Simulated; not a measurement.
# CsGeCl3 (R3m): band gap by G0W0 on HSE06, part 2 of 2

Wanted: the gap of CsGeCl3 (R3m) with a many-body correction, and the time that it takes.

HSE06, then G0W0 on it, plane waves, PAW. Known limits of the many-body steps: finite bands, screening cutoff and k mesh; no spin-orbit coupling in G0W0.

So far. Step 2 (HSE06 levels on the mesh and at listed points): Over mesh and listed points the gap is 2.852 eV, direct, at k = (0.500, 0.500, 0.500). The program's warnings for this run: stress exchange threshold loose; stress scf threshold loose.

In doubt: masses and optical values from hybrid runs of this build are listed as unsure (step 3), which bears on the screening that GW takes from such a start.

## 3. G0W0 on the 4×4×4 mesh

G0W0 replaces the xc potential by a self-energy built once from the orbitals of the start. Levels are corrected in the window of bands that the input names, at points of the mesh.

This step: G0W0 on HSE06, plane waves, PAW.

File input.yaml:

```yaml
crystal:
  lattice:
    - [3.8468163907, 2.2209604787, 3.1783005336]
    - [-3.8468163907, 2.2209604787, 3.1783005336]
    - [0.0, -4.4419209574, 3.1783005336]
  atoms:
    - { symbol: Cs, position: [0.99840335, 0.99840335, 0.99840335] }
    - { symbol: Ge, position: [0.51553315, 0.51553315, 0.51553315] }
    - { symbol: Cl, position: [0.49671267, 0.49671267, 0.94863817] }
    - { symbol: Cl, position: [0.49671267, 0.94863817, 0.49671267] }
    - { symbol: Cl, position: [0.94863817, 0.49671267, 0.49671267] }
kpoints:
  mp_grid: { grid: [4, 4, 4] }
hamiltonian:
  xc: hse06
scf:
  occupations: { method: fixed }
gw:
  n_empty_bands: 968
  ecut_chi: 190.0
  qp_bands: [v2, c2]
  qp_kpoints: band_edges
  screening: { model: contour_deformation }
```

On the command line:

```sh
$ dft run input.yaml --threads 3 --pin off --max-ram 64512MiB --backend cuda --events-out ev --progress --plain --runs-dir out --devices 1 --max-vram 24GiB  # rebuilt from the run's record
```

Numbers of over 12 decimals in the logs are rounded to 6 here.

What it wrote:

```text
GPUs: using 1 of 1 available (devices: 1).
[...]
GPU FFT provider: cuFFT
GPU libraries: cuBLAS 13.8.2, cuFFT 12.4.0, cuSOLVER 12.3.4
Crystal: 5 atoms, lattice volume = 162.925 Å³
Basis set: ecut = 420 eV, 3179 PW (Γ)
Bands: 27, of which v1, the nominal top of the filled ones, is band 22 counted from 1 (21 counted from 0)
Symmetry: 6 space group operations
[...]
k-points: 13 of 64 (time reversal used)
[...]
GPU buffer pool allocated for 64000 grid points (all kernels)
[...]
SCF iter   1: F=—  HF=-13211.039979 eV  |F-HF|=—  |Δ(HF+E_count)|=         —  Δρ=1.00e-3  dr2=1.88e-3  ethr=1.77e-3  ⟨swp⟩=13.0  Hψ=1735  notcnv=0
[...]
SCF iter   2: F=-13211.041305 eV  HF=-13211.041316 eV  |F-HF|=1.02e-5  |Δ(HF+E_count)|=   1.34e-3  Δρ=4.26e-4  dr2=2.85e-4  ethr=4.27e-6  ⟨swp⟩=6.9  Hψ=1456  notcnv=0  defer=7
SCF 1 stopped early in 2 iterations: F = -13211.041305 eV  dr2 = 2.85e-4
[...]
GPU FFT provider: cuFFT
GPU libraries: cuBLAS 13.8.2, cuFFT 12.4.0, cuSOLVER 12.3.4
[...]
GPU buffer pool allocated for 64000 grid points (all kernels)
[...]
Frozen-core exchange: fock
SCF iter   1: F=—  HF=-13218.834721 eV  |F-HF|=—  |Δ(HF+E_count)|=         —  Δρ=5.06e-3  dr2=2.40e-2  ethr=6.49e-6  ⟨swp⟩=8.7  Hψ=1774  notcnv=0
[...]
SCF iter   6: F=-13218.828405 eV  HF=-13218.828407 eV  |F-HF|=1.33e-6  |Δ(HF+E_count)|=   4.00e-6  Δρ=2.21e-5  dr2=3.11e-6  ethr=3.72e-8  ⟨swp⟩=3.8  Hψ=1028  notcnv=0
SCF 2 stopped early in 6 iterations: F = -13218.828405 eV  dr2 = 3.11e-6
[...]
hybrid outer 1: dexx = +1.018e-2 eV, tail = 4.12e-5 eV
GPU FFT provider: cuFFT
GPU libraries: cuBLAS 13.8.2, cuFFT 12.4.0, cuSOLVER 12.3.4
GPU buffer pool allocated for 64000 grid points (all kernels)
[...]
Frozen-core exchange: fock
SCF iter   1: F=—  HF=-13218.828374 eV  |F-HF|=—  |Δ(HF+E_count)|=         —  Δρ=2.96e-5  dr2=1.10e-6  ethr=4.68e-7  ⟨swp⟩=3.3  Hψ=880  notcnv=0
[...]
SCF iter   3: F=-13218.828375 eV  HF=-13218.828375 eV  |F-HF|=1.34e-9  |Δ(HF+E_count)|=   7.58e-8  Δρ=7.20e-6  dr2=3.70e-8  ethr=7.25e-10  ⟨swp⟩=3.0  Hψ=845  notcnv=0
SCF 3 converged in 3 iterations: F = -13218.828375 eV  dr2 = 3.70e-8
[...]
NSCF: frozen V_eff on 13 k-points
Exchange-term sweep: 0 of 13 (spin, k) points
Exchange-term sweep: 1 of 13 (spin, k) points
Exchange-term sweep: 2 of 13 (spin, k) points
Exchange-term sweep: 3 of 13 (spin, k) points
Exchange-term sweep: 4 of 13 (spin, k) points
Exchange-term sweep: 5 of 13 (spin, k) points
Exchange-term sweep: 6 of 13 (spin, k) points
Exchange-term sweep: 7 of 13 (spin, k) points
Exchange-term sweep: 8 of 13 (spin, k) points
Exchange-term sweep: 9 of 13 (spin, k) points
Exchange-term sweep: 10 of 13 (spin, k) points
Exchange-term sweep: 11 of 13 (spin, k) points
Exchange-term sweep: 12 of 13 (spin, k) points
Exchange-term sweep: 13 of 13 (spin, k) points
G₀W₀ screening: q 1/13
[... further progress lines ...]
[...]
Free energy (F): -13218.828375 eV
Frozen-core exchange: fock
[...]
Internal energy: -13218.828375 eV  (E = F + TS)
E sigma→0 (E₀):  -13218.828375 eV
Fermi energy:    3.360809 eV
[...]
--- Band table (eV; the first three rows and the last of 13) ---
  k-point 0: bands = [... 18 lower, 0.1140, 0.2557, 0.2557, 0.5564, 7.7057, 8.4577]
  k-point 1: bands = [... 18 lower, 0.0705, 0.1097, 0.2078, 0.9213, 8.2273, 8.6206]
  k-point 2: bands = [... 18 lower, 0.0065, 0.1032, 0.1372, 1.5616, 7.0877, 8.9849]
  k-point 12: bands = [... 18 lower, 0.5119, 0.5119, 0.5701, 3.3608, 6.2127, 6.2127]
  guard bands above this table: 3 of the run's 27 bands. The solve was not asked for them (output.publish_guard_bands: true or output.eigenvalues: true publishes all)
--- G₀W₀: contour deformation, 6 samples at zero and on the imaginary axis and 2 off it, 64 q-points, 968 empty bands' worth ---
  eigenvalues of the whole cell's RPA ε∞ on this k-mesh (on a slab, of 1 + 4πα/V) = 3.0320, 3.1317, 3.1317; static W/v taken at q = 0 is 0.322793
  bands read: the sum over 990 bands ends inside a degenerate multiplet in 1 slot, whose members it reads at an even weight; the widest, k=0: bands 990 to 991 (counted from 1) at 1/2 each
  gw.qp_kpoints: band_edges: 6 of 13 stored k-points solved, in 1 pass; an edge of the gap read off the rows below is read off those points alone
    valence top: of the k-points left out ik 4 came nearest to being solved in a further pass, in band 22 (counted from 1, as in the quasiparticle table): it holds the edge there only if its correction is more favourable than any solved in that band by at least 1.437 eV; those differ by 0.061 eV
    conduction bottom: of the k-points left out ik 4 came nearest to being solved in a further pass, in band 23 (counted from 1, as in the quasiparticle table): it holds the edge there only if its correction is more favourable than any solved in that band by at least 0.515 eV; those differ by 0.177 eV
    ik  band        ε_KS         Σx   Σc(E_QP)       V_xc       Z   E_QP_lin       E_QP  E_QP is
     0    21      0.2557   -20.8565     2.3997   -17.5255  0.7799    -0.6902    -0.6755  root
     0    22      0.5564   -19.9556     2.1189   -16.9532  0.7769    -0.3415    -0.3271  root
     0    23      7.7057    -3.9743    -3.2368    -7.4397  0.8558     7.9348     7.9342  root
     0    24      8.4577    -3.5201    -3.1424    -7.0207  0.8573     8.8173     8.8160  root
     6    21      0.5339   -21.0352     2.4339   -17.6580  0.7805    -0.4241    -0.4093  root
     6    22      2.5183   -18.7352     0.9323   -16.9746  0.7979     1.6816     1.6900  root
     6    23      6.6321    -8.1715    -3.5272   -12.1042  0.8194     7.0396     7.0377  root
     6    24      6.7012    -8.0340    -3.5299   -11.9566  0.8158     7.0957     7.0939  root
     8    21      0.4058   -20.8709     2.4615   -17.4580  0.7797    -0.5608    -0.5456  root
     8    22      2.2058   -18.2984     0.9720   -16.5017  0.7965     1.3723     1.3811  root
     8    23      6.6444    -8.0986    -3.5144   -12.0088  0.8179     7.0421     7.0403  root
     8    24      7.8195    -8.2633    -3.7342   -12.3994  0.8069     8.2237     8.2214  root
    10    21      0.5417   -21.0539     2.4348   -17.6761  0.7805    -0.4159    -0.4012  root
    10    22      2.7989   -18.3433     0.7673   -16.7536  0.8005     1.9688     1.9765  root
    10    23      6.4334    -8.0636    -3.4773   -11.9359  0.8213     6.8301     6.8284  root
    10    24      6.4537    -7.7888    -3.4615   -11.6294  0.8190     6.8344     6.8328  root
    11    21      0.3969   -20.8619     2.4653   -17.4447  0.7796    -0.5703    -0.5550  root
    11    22      2.2350   -18.3730     0.9730   -16.5763  0.7965     1.4026     1.4113  root
    11    23      6.6472    -8.1035    -3.5141   -12.0143  0.8178     7.0456     7.0438  root
    11    24      7.8576    -8.3822    -3.7271   -12.5130  0.8072     8.2636     8.2613  root
    12    21      0.5701   -21.0920     2.4344   -17.7150  0.7806    -0.3872    -0.3725  root
    12    22      3.3608   -18.3054     0.5889   -16.8908  0.8035     2.5280     2.5351  root
    12    23      6.2127    -7.4972    -3.4047   -11.2679  0.8222     6.5802     6.5787  root
    12    24      6.2127    -7.4972    -3.4047   -11.2679  0.8222     6.5802     6.5787  root
```

Run time: 2.3 min. Hardware: 1 × NVIDIA H100 80GB HBM3 (shared by 3 runs) with 3 threads of AMD EPYC 7R13 (Zen 3), shared host; peak memory 4.1 GiB.

Numbers from this step:

* bands summed: 990
* RPA ε∞ on this mesh (eigenvalues): 3.032, 3.132, 3.132
* plane waves in the screening matrix: 961
* q-points in the mesh: 64
* G0W0 gap over the corrected points: 4.044 eV
* k of the valence top: -0.5, -0.5, -0.5
* k of the conduction bottom: -0.5, -0.5, -0.5
* starting gap on the mesh: 2.852 eV
* Z at the valence top: 0.8035
* Z at the conduction bottom: 0.8222
* least direct G0W0 gap over the corrected points: 4.044 eV

Over 6 of 13 irreducible mesh points the G0W0 gap is 4.044 eV, direct, at k = (-0.500, -0.500, -0.500). The HSE06 gap of this run on the mesh is 2.852 eV. The two states that bound the G0W0 gap lie that far apart at the start, so the correction of the gap is 4.044 − 2.852 = +1.192 eV.

Labels follow the order of the start: v1 is the top filled band, c1 the lowest empty one; levels that stay degenerate share a row, the window can cut a multiplet, doubted levels are not marked in this list, bands outside the window were not corrected, and the list may be a part of the corrected levels. Levels before and after the correction, in eV, zero at the valence-band top of each column:

```csv
,conduction bottom,valence top
HSE06,2.85,0.00
G0W0,4.04,0.00
```

```csv
,level,occupation,energy (eV)
HSE06,(-0.5 -0.5 -0.5) v2,2,-2.791
HSE06,(-0.5 -0.5 -0.5) v1,2,0.000
HSE06,(-0.5 -0.5 -0.5) c1-c2,0,2.852
G0W0,(-0.5 -0.5 -0.5) v2,2,-2.908
G0W0,(-0.5 -0.5 -0.5) v1,2,0.000
G0W0,(-0.5 -0.5 -0.5) c1-c2,0,4.044
```

The parts of the quasiparticle energy for the two states that bound the G0W0 gap, in eV on the run's own scale (QP = start + Σx + Σc − Vxc, with Σc at the quasiparticle energy):

```csv
edge,k,band,start,Σx,Σc,Vxc,Z,QP
valence top,"(-0.500, -0.500, -0.500)",22,3.361,−18.305,0.589,−16.891,0.803,2.535
conduction bottom,"(-0.500, -0.500, -0.500)",23,6.213,−7.497,−3.405,−11.268,0.822,6.579
```

For a hybrid start, Vxc holds its share of exact exchange.

## 4. The runs together

Each gap is the least one over the points named; times are wall times on shared hosts, not benchmarks. A G0W0 time includes the run's own self-consistent start. Runs with listed points see these and the mesh alone, so an edge that moves elsewhere is missed. Symmetry makes (0.500, 0.500, 0.500) and (-0.500, -0.500, -0.500) one point.

```csv
level,mesh,"files, cutoff","bands summed, screening",points,gap (eV),valence top,conduction bottom,least direct gap (eV),time
HSE06,4×4×4,"soft_2 PAW, 420 eV",-,mesh and listed points,2.852,"(0.500, 0.500, 0.500)","(0.500, 0.500, 0.500)",2.852,31 s
G0W0@HSE06,4×4×4,"soft_2 PAW, 420 eV","990, 190 eV",6 of 13 irreducible mesh points,4.044,"(-0.500, -0.500, -0.500)","(-0.500, -0.500, -0.500)",4.044,2.3 min
```

## 5. Summary of results

* HSE06 gap over mesh and listed points: 2.852 eV, direct, at k = (0.500, 0.500, 0.500)
* G0W0@HSE06 gap over 6 of 13 irreducible mesh points: 4.044 eV, direct, at k = (-0.500, -0.500, -0.500)
* GW settings: 4×4×4 mesh, 968 empty bands, screening to 190 eV
* known limits: finite bands, screening cutoff and k mesh; no spin-orbit coupling in G0W0

In words: Over 6 of 13 irreducible mesh points the G0W0 gap is 4.044 eV, direct, at k = (-0.500, -0.500, -0.500). The HSE06 gap of this run on the mesh is 2.852 eV. The two states that bound the G0W0 gap lie that far apart at the start, so the correction of the gap is 4.044 − 2.852 = +1.192 eV. The valence state moves by 2.535 − 3.361 = −0.826 eV and the conduction state by 6.579 − 6.213 = +0.366 eV, on the run's own scale; how far single levels stand from their limit in bands is not shown. Both edges that HSE06 shows over mesh and listed points lie at k points where levels were corrected. Levels at other points were not corrected, so a lower G0W0 gap elsewhere in the zone is not ruled out. No second run with other bands and screening cutoff is shown, so the distance to the basis limit is not known. On another start, G0W0@PBE runs of this series (4×4×4 mesh, soft_2 PAW; not shown as steps) give 3.438 eV with 364 bands and 95 eV and 3.587 eV with 990 bands and 190 eV. G0W0 on other starts in this series, not shown as steps and not all at these settings: 3.587 eV on PBE (4×4×4, soft_2 PAW, 990 bands, 190 eV) and 3.850 eV on r2SCAN (4×4×4, soft_2 PAW, 990 bands, 190 eV). Two runs of this series at another level, not shown as steps, test spin-orbit coupling. PBE+SOC against PBE: 2.010 − 2.104 = −0.094 eV. Mesh, set of files and cutoff are the same, but the valence top lies at another k point, so this need not be the shift of one pair of states. The spin-orbit run sees mesh and listed points alone, so its gap is an upper bound: the coupling can move an edge off these points, the more so as this crystal has no centre of inversion, and the change over the zone, its sign included where it is small, is not known. What spin-orbit coupling does to the G0W0 levels was not computed, so no sum with the G0W0 gap is formed. The G0W0 runs are scalar-relativistic. No pair of G0W0 runs that differ in the mesh alone is shown (4×4×4 is a supercell whose nearest images lie 22 Å apart), so the error from the mesh is not known here. G0W0 is shown with one set of atomic data (soft_2 PAW), so the error from the files is not known here.

[Paths, hosts, dates, memory and timing lines, banners, echoed tables and standing remarks are left out of the program output.]

[Logs are printed without paths, hosts, clocks, repeated set-up lines and the standing remarks that a program may print on its own settings, such as how far it seeks lower states.]

[Runs of the session that timed out or met a known fault of the program may be left out.]

[Cells called generated may have been cut or substituted from an entry of the Crystallography Open Database or the Materials Project.]

[Hosts, paths, dates, database ids (printed as entryN), source tags and the programs' standing remarks are cut or masked in the printed files.]

[Where an RPA ε∞ is given, it is that of the G0W0 mesh and is not shown converged in it. Names of k-points follow the symmetry that the program found, which can be lower than the space group named. Band edges on a path are those of the sampled points; other points can move an edge, and change direct to indirect where valleys lie close.]

[Hybrid gaps are those of their k-mesh and are not shown converged in it.]
